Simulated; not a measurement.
# ZrSe2: what the settings do to the optical spectrum

Aim: to see which settings the spectrum of ZrSe2 depends on, and what each costs. The cell comes from an older database entry, whose edges can differ from later determinations, mostly by under a per cent.

Main program and level: unnamed code; DFT, PBE, plane-wave PAW, default files, scalar-relativistic, independent-particle optical response without local fields.

The database entry behind the starting cell differs from later determinations by our own check (c about 0.8 % long), so it need not match the best structure at ambient conditions.

In doubt: masses and optical values from hybrid runs of this build are listed as unsure, which bears on optical spectra.

## (1) The starting structure

Symmetry: P-3m1, No. 164, trigonal system. The conventional cell has a = 3.798 Å, b = 3.798 Å, c = 6.192 Å, α = 90.00°, β = 90.00°, γ = 120.00°. Nearest to Zr lie 6 Se at 2.68 Å. Nearest to Se lie 3 Zr at 2.68 Å. Farther neighbours and most contacts between anions are not listed.

## (2) Spectrum

With the density converged, the vertical transitions are summed over the zone.

Contents of input.yaml:

```yaml
crystal:
  lattice:
    - [3.798, 0.0, 0.0]
    - [-1.899, 3.2891644836, 0.0]
    - [0.0, 0.0, 6.192]
  atoms:
    - { symbol: Zr, position: [0.0, 0.0, 0.0] }
    - { symbol: Se, position: [0.6666666667, 0.3333333333, 0.75] }
    - { symbol: Se, position: [0.3333333333, 0.6666666667, 0.25] }
kpoints:
  mp_grid: { grid: [7, 7, 4] }
scf:
  occupations: { method: fixed }
hamiltonian:
  xc: pbe
  pseudopotentials: { kind: paw }
output:
  optics:
    e_range: [0, 20]
    de: 0.05
    sigma: 0.15
    nscf_kmesh: { grid: [9, 9, 4] }
    bands: { spectra_wanted_up_to: 20 }
```

Command:

```sh
$ dft run input.yaml --threads 4 --pin off --max-ram 8192MiB --backend cpu --events-out ev --progress --plain --runs-dir out
```

Numbers of over 12 decimals in the logs are rounded to 6 here.

The program printed:

```text
[...]
Crystal: 3 atoms, lattice volume = 77.352 Å³
Basis set: ecut = 420 eV, 1521 PW (Γ)
Bands: 27, of which v1, the nominal top of the filled ones, is band 22 counted from 1 (21 counted from 0)
[...]
Space group: P-3m1 (ITA 164), of the structure as read, at distance tolerance 4.3e-5 Å
k-points: 28 of 196
[...]
preconditioner: auto → Resta (q_TF=auto, 2.483 Å⁻¹)  ε∞=5.6  [insulator: Δε(μ)=0.439 eV  Ē_g=7.895 eV  n_scr=22 (ndim 8)  ℏωp=16.9 eV  f_vac=0.068  ε∞_Penn≈5.6]
[...]
SCF 1 converged in 10 iterations: F = -15126.033388 eV  dr2 = 1.45e-12
[...]
SCF converged after 10 iterations
Free energy (F): -15126.033388 eV
[...]
Fermi energy:    8.704304 eV
[...]
(head of the table of spectra)
# eps_inf(xx yy zz) = 16.137646 16.137646 10.316692
# eps_inf_bands = all
# eps_inf_summed_bands(xx yy zz) = 16.111597 16.111597 10.290801
# eps_inf_completed(xx yy zz) = 16.137646 16.137646 10.316692
# k_sum = mesh_cells
# eps2_relative_error = 0.0006
# eps_inf_relative_error = 0.0037
# f_sum_n_eff(xx yy zz) = 23.170103 23.170103 23.179480 of n_electrons = 44.000000
# f_sum_n_eff_momentum_only(xx yy zz) = 21.666615 21.666615 21.664383
# n_bands = 61
# n_bands_set_by = photon_energy
# valid_up_to_ev = 29.402780
# evaluated_top_ev = 82.200000
# all_electron_strengths = true
# band_completion = completed
# lanczos_steps = 6
# wanted_up_to_ev = 20.000000
# change_inside_cells = 0.0003 (estimated)
```

The job ended after 74 s (4 threads of Intel Xeon Platinum 8259CL at 2.50GHz (Skylake/Cascade Lake), shared host; peak memory 1.3 GiB).

Numbers from this step:

```
electronic dielectric constant ε∞, mean over x, y and z (by symmetry where fewer were run)                                                          : 14.20
absorption onset, first axis (α over 10⁴ cm⁻¹, or the direct gap if that lies higher)                                                               : 1.051 eV
main peak of Im epsilon, first axis                                                                                                                 : 1.926 eV
photocurrent from vertical transitions in a film 500 nm thick on a perfect mirror (two passes), AM1.5G, no front reflection, all carriers collected : 45.42 mA/cm²
least direct gap on the mesh                                                                                                                        : 1.051 eV
bands summed                                                                                                                                        : 61
spectra valid up to                                                                                                                                 : 29.40 eV
program's estimate of the k-sum error in Im epsilon                                                                                                 : 0.06 %
electrons in the f-sum                                                                                                                              : 23.17
```

The Im ε has structure finer than the step of the table below, so its rows give means over 0.5 eV, whole bins alone (the curve runs from 0 to 20 eV). Peaks (eV: height): E ∥ x or y 1.95: 30.1, 5.00: 11.5; E ∥ z 1.55: 8.92, 4.90: 10.4, 5.65: 10.5, 7.50: 7.68, 8.40: 6.68.

Table of Im ε by photon energy; means over each step:

```tsv
photon energy (eV)	E ∥ x or y	E ∥ z
0.5	8.3e-5	0
1.0	2.06	0.839
1.5	16.3	7.98
2.0	25.9	6.86
2.5	8.63	4.37
3.0	3.92	3.38
3.5	5.88	3.47
4.0	8.37	5.77
4.5	10.3	8.93
5.0	11.2	9.59
5.5	9.97	9.58
6.0	6.84	8.17
6.5	4.81	6.42
7.0	4.01	5.98
7.5	3.40	7.23
8.0	3.32	5.66
8.5	3.89	5.64
9.0	4.21	3.97
9.5	3.35	2.94
10.0	2.64	2.22
10.5	2.09	2.40
11.0	2.32	2.19
11.5	2.53	2.64
12.0	2.40	2.22
12.5	2.35	2.77
13.0	1.74	2.54
13.5	1.42	1.58
14.0	1.29	1.08
14.5	1.37	0.994
15.0	0.929	0.779
15.5	0.645	0.584
16.0	0.520	0.542
16.5	0.465	0.588
17.0	0.379	0.491
17.5	0.318	0.397
18.0	0.287	0.378
18.5	0.272	0.313
19.0	0.247	0.248
19.5	0.243	0.237
```

## (3) Base functional on a coarse mesh, 7×7×4

A hybrid is affordable only on a coarse mesh and without interpolation, so the base functional is run as a yardstick in that way too.

input.yaml, the sections that differ from step 2:

```yaml
kpoints:
  mp_grid: { grid: [5, 5, 3] }
scf:
  occupations: { method: fixed }
  n_extra_bands: 14
output:
  optics:
    e_range: [0, 12]
    de: 0.05
    sigma: 0.2
    nscf_kmesh: { grid: [7, 7, 4] }
    kdotp_interpolation: "off"
    bands: scf
# crystal, hamiltonian: as in step 2
```

The program printed:

```text
[...]
Crystal: 3 atoms, lattice volume = 77.352 Å³
Basis set: ecut = 420 eV, 1521 PW (Γ)
Bands: 36, of which v1, the nominal top of the filled ones, is band 22 counted from 1 (21 counted from 0)
[...]
k-points: 12 of 75
[...]
SCF 1 converged in 9 iterations: F = -15125.998256 eV  dr2 = 6.27e-12
[...]
SCF converged after 9 iterations
Free energy (F): -15125.998256 eV
[...]
Fermi energy:    8.713004 eV
[...]
(head of the table of spectra)
# eps_inf(xx yy zz) = 20.597233 20.597233 10.519124
# eps_inf_bands = summed_by_request
# eps_inf_summed_bands(xx yy zz) = 20.597233 20.597233 10.519124
# k_sum = mesh_points (output.optics.kdotp_interpolation: off)
# eps_inf_relative_error = 0.2471
# f_sum_n_eff(xx yy zz) = 20.427229 20.427229 20.122516 of n_electrons = 44.000000
# f_sum_n_eff_momentum_only(xx yy zz) = 19.748007 19.748007 19.405630
# n_bands = 36
# valid_up_to_ev = 11.825171
# loss_band_truncation_warned_of = loss_summed_bands_xx loss_summed_bands_yy loss_summed_bands_zz
# evaluated_top_ev = 65.000000
# all_electron_strengths = true
```

The job ended after 2.6 s (4 threads; peak memory 0.61 GiB).

Read-outs, printed or worked out from the files:

| Property | Result |
| --- | --- |
| electronic dielectric constant ε∞, mean over x, y and z (by symmetry where fewer were run) | 17.24 |
| least direct gap on the mesh | 1.031 eV |
| bands summed | 36 |
| spectra valid up to | 11.83 eV |
| electrons in the f-sum | 20.43 |

The sum runs over mesh points 0.27 Å⁻¹ apart with no interpolation, so peaks are partly noise of the mesh and static values carry its error.

The runs together, line E ∥ x or y. Table of Im ε, E ∥ x or y by photon energy; read off at these points:

```tsv
photon energy (eV)	base run	base functional on a coarse mesh, 7×7×4
0.50	0	0.00127
1.00	0.736	10.9
1.50	15.8	20.2
1.80	27.7	47.9
2.00	29.1	31.3
2.50	7.84	2.70
3.00	3.66	3.60
3.50	5.83	8.04
4.00	8.53	7.60
4.50	10.6	10.8
4.80	10.9	13.3
5.00	11.5	10.9
5.50	10.2	9.38
6.00	6.64	6.97
6.50	4.63	4.58
7.00	3.99	3.85
7.50	3.45	3.57
8.00	3.26	3.62
8.50	4.03	3.52
9.00	4.33	5.05
9.50	3.22	2.50
10.00	2.68	2.52
10.50	2.02	2.70
11.00	2.33	2.22
11.50	2.57	2.50
12.00	2.28	-
12.50	2.35	-
13.00	1.75	-
13.50	1.40	-
14.00	1.27	-
14.50	1.37	-
15.00	0.859	-
15.50	0.638	-
16.00	0.516	-
16.50	0.465	-
17.00	0.377	-
17.50	0.318	-
18.00	0.282	-
18.50	0.270	-
19.00	0.245	-
19.50	0.240	-
20.00	0.231	-
```

ε∞ goes from 14.2 to 17.2 and the least direct gap goes from 1.05 to 1.03 eV, in 3.5 % of the base run's time. The lines are 0.2 eV wide here and 0.15 eV there, which moves peaks by itself. This run lacks the estimate for the higher bands; the summed bands alone gave 14.2 in the other.

## (4) Hybrid HSE06

With a share of exact exchange the empty bands move up; the electron-hole attraction is still left out at this level.

This step: DFT, HSE06, plane-wave PAW, default files, scalar-relativistic, independent-particle optical response without local fields.

Changes to input.yaml since step 3:

```diff
@@ -15,3 +15,3 @@
 hamiltonian:
-  xc: pbe
+  xc: hse06
   pseudopotentials: { kind: paw }
@@ -23,3 +23,2 @@
     nscf_kmesh: { grid: [7, 7, 4] }
-    kdotp_interpolation: "off"
     bands: scf
```

The program printed:

```text
[...]
Crystal: 3 atoms, lattice volume = 77.352 Å³
Basis set: ecut = 420 eV, 1521 PW (Γ)
Bands: 36, of which v1, the nominal top of the filled ones, is band 22 counted from 1 (21 counted from 0)
[...]
k-points: 12 of 75
[...]
SCF 4 converged in 4 iterations: F = -15131.626893 eV  dr2 = 7.75e-13
[...]
Free energy (F): -15131.626893 eV
[...]
Fermi energy:    8.276613 eV
[...]
(head of the table of spectra)
# eps_inf(xx yy zz) = 11.537310 11.537310 7.451273
# eps_inf_bands = summed_by_request
# eps_inf_summed_bands(xx yy zz) = 11.537310 11.537310 7.451273
# k_sum = mesh_points (a hybrid's exchange is known at the k-points alone)
# f_sum_n_eff(xx yy zz) = 22.555161 22.555161 22.387205 of n_electrons = 44.000000
# f_sum_n_eff_momentum_only(xx yy zz) = 17.434643 17.434643 17.343911
# n_bands = 36
# valid_up_to_ev = 8.459035
# loss_band_truncation_warned_of = loss_summed_bands_zz
# evaluated_top_ev = 69.750000
# all_electron_strengths = true
```

Run time: 16 min. Hardware: 4 threads; peak memory 1.8 GiB.

This step gave:

* electronic dielectric constant ε∞, mean over x, y and z (by symmetry where fewer were run): 10.18
* least direct gap on the mesh: 1.795 eV
* spectra valid up to: 8.459 eV
* electrons in the f-sum: 22.56

The sum runs over mesh points 0.27 Å⁻¹ apart with no interpolation, so peaks are partly noise of the mesh and static values carry its error.

The runs together, line E ∥ x or y. The Im ε, E ∥ x or y by photon energy; read off at these points:

```tsv
photon energy (eV)	yardstick	hybrid HSE06
0.500	0.00127	0
0.750	0.494	0
1.000	10.9	0
1.150	18.8	0
1.250	17.0	2.9e-4
1.500	20.2	0.150
1.750	47.2	4.51
1.800	47.9	6.40
2.000	31.3	9.16
2.250	7.82	10.2
2.500	2.70	29.5
2.550	2.61	30.8
2.750	2.82	23.7
3.000	3.60	9.85
3.250	4.77	2.86
3.500	8.04	1.86
3.750	8.43	3.06
4.000	7.60	3.72
4.250	8.59	4.03
4.500	10.8	5.81
4.750	13.1	7.89
4.800	13.3	7.81
5.000	10.9	7.84
5.250	9.12	10.5
5.500	9.38	8.80
5.750	10.0	10.6
6.000	6.97	8.55
6.250	5.27	8.38
6.500	4.58	8.67
6.750	3.96	8.89
7.000	3.85	6.90
7.250	4.09	4.48
7.500	3.57	5.06
7.750	3.23	3.89
8.000	3.62	4.04
8.250	3.27	3.64
8.500	3.52	-
8.750	3.81	-
9.000	5.05	-
9.250	4.47	-
9.500	2.50	-
9.750	2.59	-
10.000	2.52	-
10.250	2.20	-
10.500	2.70	-
10.750	2.90	-
11.000	2.22	-
11.250	1.90	-
11.500	2.50	-
11.750	2.36	-
```

Against “base functional on a coarse mesh, 7×7×4”: ε∞ goes from 17.2 to 10.2 and the least direct gap goes from 1.03 to 1.79 eV, at 361 times that run's time.

## (5) Functional LDA

The cell stays as it is, so only the potential changes with the functional.

This step: DFT, LDA, plane-wave PAW, default files, scalar-relativistic, independent-particle optical response without local fields.

Contents of input.yaml:

```yaml
crystal:
  lattice:
    - [3.798, 0.0, 0.0]
    - [-1.899, 3.2891644836, 0.0]
    - [0.0, 0.0, 6.192]
  atoms:
    - { symbol: Zr, position: [0.0, 0.0, 0.0] }
    - { symbol: Se, position: [0.6666666667, 0.3333333333, 0.75] }
    - { symbol: Se, position: [0.3333333333, 0.6666666667, 0.25] }
kpoints:
  mp_grid: { grid: [7, 7, 4] }
scf:
  occupations: { method: fixed }
hamiltonian:
  xc: lda
  pseudopotentials: { kind: paw }
output:
  optics:
    e_range: [0, 20]
    de: 0.05
    sigma: 0.15
    nscf_kmesh: { grid: [9, 9, 4] }
    bands: { spectra_wanted_up_to: 20 }
```

The program printed:

```text
[...]
Crystal: 3 atoms, lattice volume = 77.352 Å³
Basis set: ecut = 420 eV, 1521 PW (Γ)
Bands: 27, of which v1, the nominal top of the filled ones, is band 22 counted from 1 (21 counted from 0)
[...]
k-points: 28 of 196
[...]
SCF 1 converged in 10 iterations: F = -14847.962809 eV  dr2 = 2.33e-12
[...]
SCF converged after 10 iterations
Free energy (F): -14847.962809 eV
[...]
Fermi energy:    8.429550 eV
[...]
(head of the table of spectra)
# eps_inf(xx yy zz) = 17.370043 17.370043 10.978675
# eps_inf_bands = all
# eps_inf_summed_bands(xx yy zz) = 17.343812 17.343812 10.952619
# eps_inf_completed(xx yy zz) = 17.370043 17.370043 10.978675
# k_sum = mesh_cells
# eps2_relative_error = 0.0006
# eps_inf_relative_error = 0.0037
# f_sum_n_eff(xx yy zz) = 23.146898 23.146898 23.156880 of n_electrons = 44.000000
# f_sum_n_eff_momentum_only(xx yy zz) = 21.700048 21.700048 21.698109
# n_bands = 61
# n_bands_set_by = photon_energy
# valid_up_to_ev = 29.234183
# evaluated_top_ev = 82.050000
# all_electron_strengths = true
# band_completion = completed
# lanczos_steps = 6
# wanted_up_to_ev = 20.000000
# change_inside_cells = 0.0003 (estimated)
```

The job ended after 97 s (4 threads; peak memory 1.3 GiB).

Read-outs, printed or worked out from the files:

- electronic dielectric constant ε∞, mean over x, y and z (by symmetry where fewer were run): 15.24
- absorption onset, first axis (α over 10⁴ cm⁻¹, or the direct gap if that lies higher): 0.9764 eV
- main peak of Im epsilon, first axis: 1.854 eV
- photocurrent from vertical transitions in a film 500 nm thick on a perfect mirror (two passes), AM1.5G, no front reflection, all carriers collected: 49.23 mA/cm²
- least direct gap on the mesh: 0.9764 eV
- bands summed: 61
- spectra valid up to: 29.23 eV
- electrons in the f-sum: 23.15

(Part 1 of 2 ends here.)

[Logs are printed without paths, hosts, clocks, repeated set-up lines and the standing remarks that a program may print on its own settings, such as how far it seeks lower states.]

[Hosts, paths, dates, database ids (printed as entryN), source tags and the programs' standing remarks are cut or masked in the printed files.]
